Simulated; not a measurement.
# LuFe2Si2: which magnetic order is lowest

A self-consistent run ends on one state, which hangs on the start. Several orders of LuFe2Si2 are therefore started and their energies compared.

Calculated with an electronic-structure code; PBEsol; plane-wave spin-polarised DFT, collinear, PAW, self-consistent single point; PAW set soft_1.

In doubt: warnings of the run leave room for a lower electronic state (step 3), so energies may not be the lowest and differences between runs may mislead.

## Step 1: Starting point

The structure is tetragonal, space group I4/mmm (No. 139). The conventional cell has a = 3.841 Å, b = 3.841 Å, c = 9.727 Å, α = 90.00°, β = 90.00°, γ = 90.00°. Lu has 8 Si at 2.98 Å and 8 Fe at 3.10 Å nearest. Nearest to Fe lie 4 Si at 2.27 Å and 4 Fe at 2.72 Å and 4 Lu at 3.10 Å. Nearest to Si lie 4 Fe at 2.27 Å and 1 Si at 2.45 Å and 4 Lu at 2.98 Å. Farther neighbours are not listed.

## Step 2: Run 1 (ferro ++)

The first start has every moment pointing the same way.

File input.yaml:

```yaml
crystal:
  lattice:
    - [-1.9205128131, 1.9205128131, 4.8637477029]
    - [1.9205128131, -1.9205128131, 4.8637477029]
    - [1.9205128131, 1.9205128131, -4.8637477029]
  atoms:
    - { symbol: Lu, position: [0.0, 0.0, 0.0] }
    - { symbol: Fe, position: [0.75, 0.25, 0.5], spin: 2.8 }
    - { symbol: Fe, position: [0.25, 0.75, 0.5], spin: 2.8 }
    - { symbol: Si, position: [0.37384097, 0.37384097, 0.0] }
    - { symbol: Si, position: [0.62615903, 0.62615903, 0.0] }
magnetization:
  spin_polarized: true
kpoints:
  mp_grid: { grid: [14, 14, 14] }
hamiltonian:
  xc: pbesol
  pseudopotentials: { kind: paw, paw: { folder: soft_1 }, xc_functional: pbe }
scf:
  occupations: { method: fermi_dirac, width: 0.1 }
  lower_state_search: "off"
checkpoint:
  write: ground.run
  compress: false
  write_wavefunctions: false
  write_every: 100000
```

Run with:

```
> dft run input.yaml --threads 4 --pin off --max-ram 8192MiB --backend cpu --events-out ev --progress --plain --runs-dir out
```

Numbers of over 12 decimals in the logs are rounded to 6 here.

Output:

```text
basis.fft_grid_basis auto: the FFT boxes are laid along the combinations [[1, 0, 1], [0, 1, 1], [0, 0, 1]] of the cell's own vectors, 3.841, 3.841 and 5.571 Å long. The dense box has 27×27×40 points. Along the cell's own vectors, as sized, it would have 40×40×40, 2.19 times as many. Of the 16 symmetry operations that the crystal satisfies within crystal.symmetry.tolerance (time reversal apart; of a slab, those that k [...]
Engine: dft, aarch64-unknown-linux-gnu
Pseudopotentials: kind: paw
Pseudopotential: Lu, paw, valence charge 25, recommended cutoff 420 eV (normal), soft_1/Lu.paw
Pseudopotential: Fe, paw, valence charge 16, recommended cutoff 420 eV (normal), soft_1/Fe.paw
Pseudopotential: Si, paw, valence charge 4, recommended cutoff 420 eV (normal), soft_1/Si.paw
Functional definition: PBEsol
  exchange = pbesol_x
  correlation = pbesol_c
Crystal: 5 atoms, lattice volume = 71.757 Å³
Basis set: ecut = 420 eV, 1413 PW (Γ), FFT grids on a1+a3, a2+a3, a3
Bands: 43, of which v1, the nominal top of the filled ones, is band 33 counted from 1 (32 counted from 0)
Symmetry: 16 space group operations
Space group: I4/mmm (ITA 139), of the structure as read, at distance tolerance 4.2e-5 Å
Magnetic group: BNS 139.531 (UNI 1191), of the structure as read, at distance tolerance 4.2e-5 Å
k-points: 244 of 2744
Non-local potential: Lu, projectors of the file, l = 0: 3, l = 1: 2, l = 2: 2, l = 3: 3
Non-local potential: Fe, projectors of the file, l = 0: 3, l = 1: 2, l = 2: 3, l = 3: 1
Non-local potential: Si, projectors of the file, l = 0: 2, l = 1: 2, l = 2: 1
PAW form: soft (Blöchl's): semilocal exchange-correlation on the pseudo side does not see the compensation charge
PAW frozen core: Lu, regenerated for the run's functional, and the local potential with it (the file was generated under x = pbe(κ = 0.804, μ = 0.219515), c = pbe(β = 0.066725))
PAW frozen core: Fe, regenerated for the run's functional, and the local potential with it (the file was generated under x = pbe(κ = 0.804, μ = 0.219515), c = pbe(β = 0.066725))
PAW frozen core: Si, regenerated for the run's functional, and the local potential with it (the file was generated under x = pbe(κ = 0.804, μ = 0.219515), c = pbe(β = 0.066725))
PAW one-centre angular grid: Lu, 590 points (default); XC on 64 Gauss nodes
PAW one-centre angular grid: Fe, 590 points (default); XC on 64 Gauss nodes
PAW one-centre angular grid: Si, 110 points (default); XC on 64 Gauss nodes
Initial density: superposition of atomic densities (chi_scale 0.1, normalization cell, long waves kept (reshape's long-wave potential 0.00 eV rms))
Starting moments: Σ|m| = 5.6 μB on 2 of 5 sites
Initial wavefunctions: pseudopotential atomic-orbital guess
Functional: x = pbesol(κ = 0.804, μ = 0.123457), c = pbesol(β = 0.046)
SCF iter   1: F=—  HF=-24756.636270 eV  |F-HF|=—  |Δ(HF+E_count)|=         —  Δρ=1.10e-1 (↑1.10e-1 ↓2.55e-2)  dr2=6.70e0  dr2_m=2.16e0  M=3.454 μB ∫|m|=3.970 μB  β_m=0.30  ethr=3.10e-3  ⟨swp⟩=8.5  Hψ=105580  notcnv=0
preconditioner: auto → Kerker (q_TF=auto, 2.684 Å⁻¹)  [metal: Δε(μ)=0.003 eV  Ē_g=10.576 eV  σ=0.100 eV  W_gap=0.01  n_scr=32 (ndim 8)  ℏωp=30.1 eV  f_vac=0.000  D(μ)=5.05/eV (n_scr^D=52)]
spin=Collinear: Kerker preconditioning applied to the charge; magnetization (m = ρ↑ − ρ↓) channel mixes plain (no charge-response kernel on spin).
SCF iter   2: F=—  HF=-24756.207430 eV  |F-HF|=—  |Δ(HF+E_count)|=   4.29e-1  Δρ=7.15e-2 (↑4.10e-2 ↓7.15e-2)  dr2=2.30e0  dr2_m=1.95e0  M=2.841 μB ∫|m|=3.431 μB  β_m=0.30  ethr=3.10e-3  ⟨swp⟩=3.9  Hψ=51367  notcnv=0  defer=879
SCF iter   3: F=—  HF=-24756.187873 eV  |F-HF|=—  |Δ(HF+E_count)|=   1.96e-2  Δρ=5.30e-2 (↑5.30e-2 ↓4.22e-2)  dr2=5.71e-1  dr2_m=1.39e0  M=2.625 μB ∫|m|=3.247 μB  β_m=0.30  ethr=3.10e-3  ⟨swp⟩=3.0  Hψ=33028  notcnv=0  defer=1026
SCF iter   4: F=—  HF=-24756.220555 eV  |F-HF|=—  |Δ(HF+E_count)|=   3.27e-2  Δρ=4.33e-2 (↑3.10e-2 ↓4.33e-2)  dr2=1.27e-1  dr2_m=8.94e-1  M=2.475 μB ∫|m|=3.095 μB  β_m=0.30  ethr=8.78e-4  ⟨swp⟩=4.0  Hψ=45279  notcnv=0  defer=1039
SCF iter   5: F=—  HF=-24756.247726 eV  |F-HF|=—  |Δ(HF+E_count)|=   2.72e-2  Δρ=3.95e-2 (↑2.89e-2 ↓3.95e-2)  dr2=1.36e-1  dr2_m=7.67e-1  M=2.227 μB ∫|m|=2.854 μB  β_m=0.30  ethr=1.95e-4  ⟨swp⟩=2.8  Hψ=43132  notcnv=0  defer=1002
SCF iter   6: F=—  HF=-24756.292126 eV  |F-HF|=—  |Δ(HF+E_count)|=   4.44e-2  Δρ=2.99e-2 (↑2.80e-2 ↓2.99e-2)  dr2=1.11e-2  dr2_m=5.49e-1  M=2.098 μB ∫|m|=2.708 μB  β_m=0.30  ethr=1.95e-4  ⟨swp⟩=1.9  Hψ=23296  notcnv=0  defer=997
SCF iter   7: F=—  HF=-24756.342512 eV  |F-HF|=—  |Δ(HF+E_count)|=   5.04e-2  Δρ=2.64e-2 (↑2.64e-2 ↓2.38e-2)  dr2=4.36e-3  dr2_m=4.13e-1  M=1.984 μB ∫|m|=2.565 μB  β_m=0.30  ethr=1.71e-5  ⟨swp⟩=2.3  Hψ=40298  notcnv=0  defer=970
SCF iter   8: F=—  HF=-24756.380750 eV  |F-HF|=—  |Δ(HF+E_count)|=   3.82e-2  Δρ=2.27e-2 (↑2.27e-2 ↓2.12e-2)  dr2=2.03e-3  dr2_m=3.17e-1  M=1.874 μB ∫|m|=2.429 μB  β_m=0.30  ethr=6.70e-6  ⟨swp⟩=2.3  Hψ=36714  notcnv=0  defer=970
SCF iter   9: F=—  HF=-24756.406793 eV  |F-HF|=—  |Δ(HF+E_count)|=   2.60e-2  Δρ=2.04e-2 (↑1.80e-2 ↓2.04e-2)  dr2=5.76e-3  dr2_m=2.43e-1  M=1.779 μB ∫|m|=2.307 μB  β_m=0.30  ethr=3.12e-6  ⟨swp⟩=2.3  Hψ=37872  notcnv=0  defer=970
Mixer restart at iter 9: flushing history
spin-set hold released at iteration 9 (site moments contracting): the magnetisation degrees of freedom join the quasi-Newton model from the next iteration; the mixer history was flushed
[...]
SCF iter  11: F=—  HF=-24756.482334 eV  |F-HF|=—  |Δ(HF+E_count)|=   5.33e-2  Δρ=1.26e-2 (↑5.87e-3 ↓1.26e-2)  dr2=4.53e-2  dr2_m=5.57e-2  M=1.440 μB ∫|m|=1.823 μB  β_m=0.46  ethr=3.12e-6  ⟨swp⟩=2.9  Hψ=43514  notcnv=0  defer=971
SCF iter  12: F=—  HF=-24756.496209 eV  |F-HF|=—  |Δ(HF+E_count)|=   1.39e-2  Δρ=2.55e-3 (↑2.55e-3 ↓1.85e-3)  dr2=3.38e-3  dr2_m=2.11e-3  M=1.186 μB ∫|m|=1.449 μB  β_m=0.73  ethr=3.12e-6  ⟨swp⟩=2.7  Hψ=49611  notcnv=0  defer=989
SCF iter  13: F=—  HF=-24756.499499 eV  |F-HF|=—  |Δ(HF+E_count)|=   3.29e-3  Δρ=1.61e-3 (↑1.61e-3 ↓9.96e-4)  dr2=1.22e-3  dr2_m=7.77e-4  M=1.152 μB ∫|m|=1.384 μB  β_m=0.86  ethr=3.12e-6  ⟨swp⟩=2.4  Hψ=37343  notcnv=0  defer=996
SCF iter  14: F=—  HF=-24756.500955 eV  |F-HF|=—  |Δ(HF+E_count)|=   1.46e-3  Δρ=1.02e-3 (↑1.02e-3 ↓5.83e-4)  dr2=1.74e-3  dr2_m=5.36e-5  M=1.096 μB ∫|m|=1.298 μB  β_m=0.76  ethr=1.88e-6  ⟨swp⟩=3.0  Hψ=44922  notcnv=0  defer=996
SCF iter  15: F=—  HF=-24756.500834 eV  |F-HF|=—  |Δ(HF+E_count)|=   1.21e-4  Δρ=3.55e-4 (↑3.55e-4 ↓3.55e-4)  dr2=1.20e-4  dr2_m=4.36e-5  M=1.080 μB ∫|m|=1.278 μB  β_m=0.62  ethr=1.88e-6  ⟨swp⟩=3.0  Hψ=35139  notcnv=0  defer=996
SCF iter  16: F=—  HF=-24756.500761 eV  |F-HF|=—  |Δ(HF+E_count)|=   7.27e-5  Δρ=3.79e-4 (↑1.38e-4 ↓3.79e-4)  dr2=1.17e-4  dr2_m=2.33e-5  M=1.068 μB ∫|m|=1.263 μB  β_m=0.81  ethr=1.84e-7  ⟨swp⟩=3.1  Hψ=41487  notcnv=0  defer=996
SCF iter  17: F=—  HF=-24756.500789 eV  |F-HF|=—  |Δ(HF+E_count)|=   2.81e-5  Δρ=5.56e-5 (↑3.17e-5 ↓5.56e-5)  dr2=1.11e-6  dr2_m=8.52e-7  M=1.050 μB ∫|m|=1.240 μB  β_m=0.77  ethr=1.80e-7  ⟨swp⟩=2.3  Hψ=31787  notcnv=0  defer=996
SCF iter  18: F=—  HF=-24756.500789 eV  |F-HF|=—  |Δ(HF+E_count)|=   1.52e-7  Δρ=3.23e-5 (↑1.43e-5 ↓3.23e-5)  dr2=1.38e-6  dr2_m=1.14e-7  M=1.052 μB ∫|m|=1.242 μB  β_m=0.80  ethr=1.71e-9  ⟨swp⟩=3.2  Hψ=50023  notcnv=0  defer=996
SCF iter  19: F=—  HF=-24756.500789 eV  |F-HF|=—  |Δ(HF+E_count)|=  3.27e-10  Δρ=1.16e-5 (↑3.57e-6 ↓1.16e-5)  dr2=1.21e-7  dr2_m=1.88e-8  M=1.051 μB ∫|m|=1.242 μB  β_m=0.89  ethr=1.71e-9  ⟨swp⟩=1.6  Hψ=21705  notcnv=0  defer=996
SCF iter  20: F=-24756.500789 eV  HF=-24756.500789 eV  |F-HF|=4.95e-10  |Δ(HF+E_count)|=   9.80e-9  Δρ=1.15e-6 (↑7.97e-7 ↓1.15e-6)  dr2=9.62e-10  dr2_m=3.55e-10  M=1.051 μB ∫|m|=1.242 μB  ethr=1.54e-10  ⟨swp⟩=4.0  Hψ=66457  notcnv=0
SCF 1 converged in 20 iterations: F = -24756.500789 eV  dr2 = 9.62e-10
  greatest PAW one-centre occupation: 1.000 electrons in one spin orbital (limit 2), on the Fe atom at site 2 (counted from 0), in its partial waves of l = 0
SCF converged after 20 iterations
Magnetization: 1.0514 μB (33.0257 up, 31.9743 down)
Absolute magnetization: 1.2431 μB (∫|ρ↑−ρ↓|, with the PAW one-centre terms)
Spin contamination: 0.0267 ħ² per cell (⟨S²⟩ above its minimum at these occupations)
Per-site moments (μB) at R_I (Å): [(-0.00941946, 1.229415), (0.540930, 0.935164), (0.540930, 0.935164), (-0.020146, 0.935164), (-0.020146, 0.935164)]
Free energy (F): -24756.500789 eV
Harris-Foulkes:  -24756.500789 eV  (|F-HF|=4.95e-10)
Internal energy: -24756.347182 eV  (E = F + TS)
E sigma→0 (E₀):  -24756.423986 eV
Entropy (-TS):   -0.153607 eV (-30.721 meV/atom)
Fermi energy:    15.217331 eV
--- Per-component energies (eV) ---
  E_band       = -398.312898
  E_kinetic    = 1178.223484
  E_local      = -12163.390441  (includes V_loc(G=0)·N_el)
  E_nonlocal   = 1308.169840
  E_hartree    = 5147.100218
  E_xc         = -545.324374
  E_vxc        = -640.883862  (∫ρ·V_xc dr)
  E_paw        = -10995.638158  (= ΣΔE_a)
  E_vpaw       = -374.630788  (= ΣTr[D̂ρ^β])
  E_aug_tail   = -0.001842  (compensation charges beyond the density's cutoff)
  E_ewald      = -8687.099320
  E_core_change = 1.613410  (= ΣΔE_core)
  E_smearing   = -0.153607  (= −TS)
  E_closure    = 0.000000  (closes the sum)
  Σ components = -24756.500789   (vs F -24756.500789, Δ=0.00e0)
```

Wall time 42 s (4 threads of Arm Neoverse V1, shared host); peak memory 1.1 GiB.

The column dr2 measures how far the density is from self-consistency, as an energy; F and HF (Harris–Foulkes) agree once it is small.

Site moment by atom:

```tsv
atom	site moment (μB)
Lu1	-0.009
Fe2	0.541
Fe3	0.541
Si4	-0.020
Si5	-0.020
```

The run ends ferromagnetic, with moments up to 0.541 μB.

## Step 3: Order 2, typed as antiferro +−

Now an order with opposed moments, at the same cutoff and smearing.

input.yaml, as its differences from that of step 2:

```diff
@@ -8,3 +8,3 @@
     - { symbol: Fe, position: [0.75, 0.25, 0.5], spin: 2.8 }
-    - { symbol: Fe, position: [0.25, 0.75, 0.5], spin: 2.8 }
+    - { symbol: Fe, position: [0.25, 0.75, 0.5], spin: -2.8 }
     - { symbol: Si, position: [0.37384097, 0.37384097, 0.0] }
```

Output:

```text
[...]
Crystal: 5 atoms, lattice volume = 71.757 Å³
Basis set: ecut = 420 eV, 1413 PW (Γ), FFT grids on a1+a3, a2+a3, a3
Bands: 43, of which v1, the nominal top of the filled ones, is band 33 counted from 1 (32 counted from 0)
Symmetry: 8 space group operations
[...]
k-points: 244 of 2744 (time reversal used)
[...]
Starting moments: Σ|m| = 5.6 μB on 2 of 5 sites
Starting magnetic order: antiferromagnet; an inversion exchanges its spin sublattices: spin-degenerate at every k-point
[...]
SCF iter   1: F=—  HF=-24756.581912 eV  |F-HF|=—  |Δ(HF+E_count)|=         —  Δρ=8.06e-2 (↑8.06e-2 ↓8.06e-2)  dr2=5.40e0  dr2_m=2.50e0  M=-0.000 μB ∫|m|=3.866 μB  β_m=0.30  ethr=3.10e-3  ⟨swp⟩=7.3  Hψ=105144  notcnv=0  defer=102
[...]
SCF iter  32: F=-24756.489242 eV  HF=-24756.489242 eV  |F-HF|=1.31e-10  |Δ(HF+E_count)|=  7.35e-10  Δρ=3.87e-7 (↑3.87e-7 ↓1.93e-7)  dr2=1.32e-10  dr2_m=4.22e-11  M=-0.000 μB ∫|m|=0.000 μB  ethr=7.54e-12  ⟨swp⟩=2.4  Hψ=58141  notcnv=0
WARN: the starting moments were not kept: the SCF closed with an absolute magnetisation of 4.5e-5 μB, where they sum to 5.6 μB in size (2 sites). That is at most 0.1 of that sum. Measured as dr2_m measures the in/out step, that magnetisation stands 1.2e-9 eV from none, at or under the dr2_threshold of 1.0e-7 eV: it is no larger than a step whose dr2_m would equal this threshold. The system may hold no moment; this SC [...]
The SCF converged. Along the directions that its mixing steps explored, a Ritz value of the dielectric operator 1 − χ₀K read negative at each of the last 4 readings (its real part and the size of its imaginary part sum to between -0.14 and -0.14).
SCF 1 converged in 32 iterations: F = -24756.489242 eV  dr2 = 1.32e-10
[...]
No search for a lower state was made along the close's negative reading: the deck asks for none (scf.lower_state_search: off) (following: asked_to_warn; scf.lower_state_search in the input reference).
SCF converged after 32 iterations
Magnetization: -0.0000 μB (32.5000 up, 32.5000 down)
Absolute magnetization: 0.0000 μB (∫|ρ↑−ρ↓|, with the PAW one-centre terms)
[...]
Per-site moments (μB) at R_I (Å): [(-1.5379098383676902e-9, 1.229415), (1.4881633954081491e-5, 0.935164), (-2.2786429602184733e-5, 0.935164), (2.0498416374086384e-7, 0.935164), (2.049841636363184e-7, 0.935164)]
Free energy (F): -24756.489242 eV
[...]
Internal energy: -24756.320006 eV  (E = F + TS)
E sigma→0 (E₀):  -24756.404624 eV
Entropy (-TS):   -0.169236 eV (-33.847 meV/atom)
Fermi energy:    15.167636 eV
[...]
```

Elapsed: 2.2 min, on 4 threads; peak memory 1.2 GiB; 8.5 min of CPU time.

The site moment vanishes on all atoms.

The run ends non-magnetic by the rule used here (no moment over 0.15 μB; the largest is 0.000), 2.31 meV an atom above the first run in free energy.

(Continued in part 2 of 2.)

[Logs and program files are shortened in this print: banners, set-up blocks, solver, clock and traceback lines can be left out without a mark of their own.]

[Logs are printed without paths, hosts, clocks, repeated set-up lines and the standing remarks that a program may print on its own settings, such as how far it seeks lower states.]

[Hosts, paths, dates, database ids (printed as entryN), source tags and the programs' standing remarks are cut or masked in the printed files.]

[Where a cell is said to come from a database of computed structures, the database is the Materials Project.]
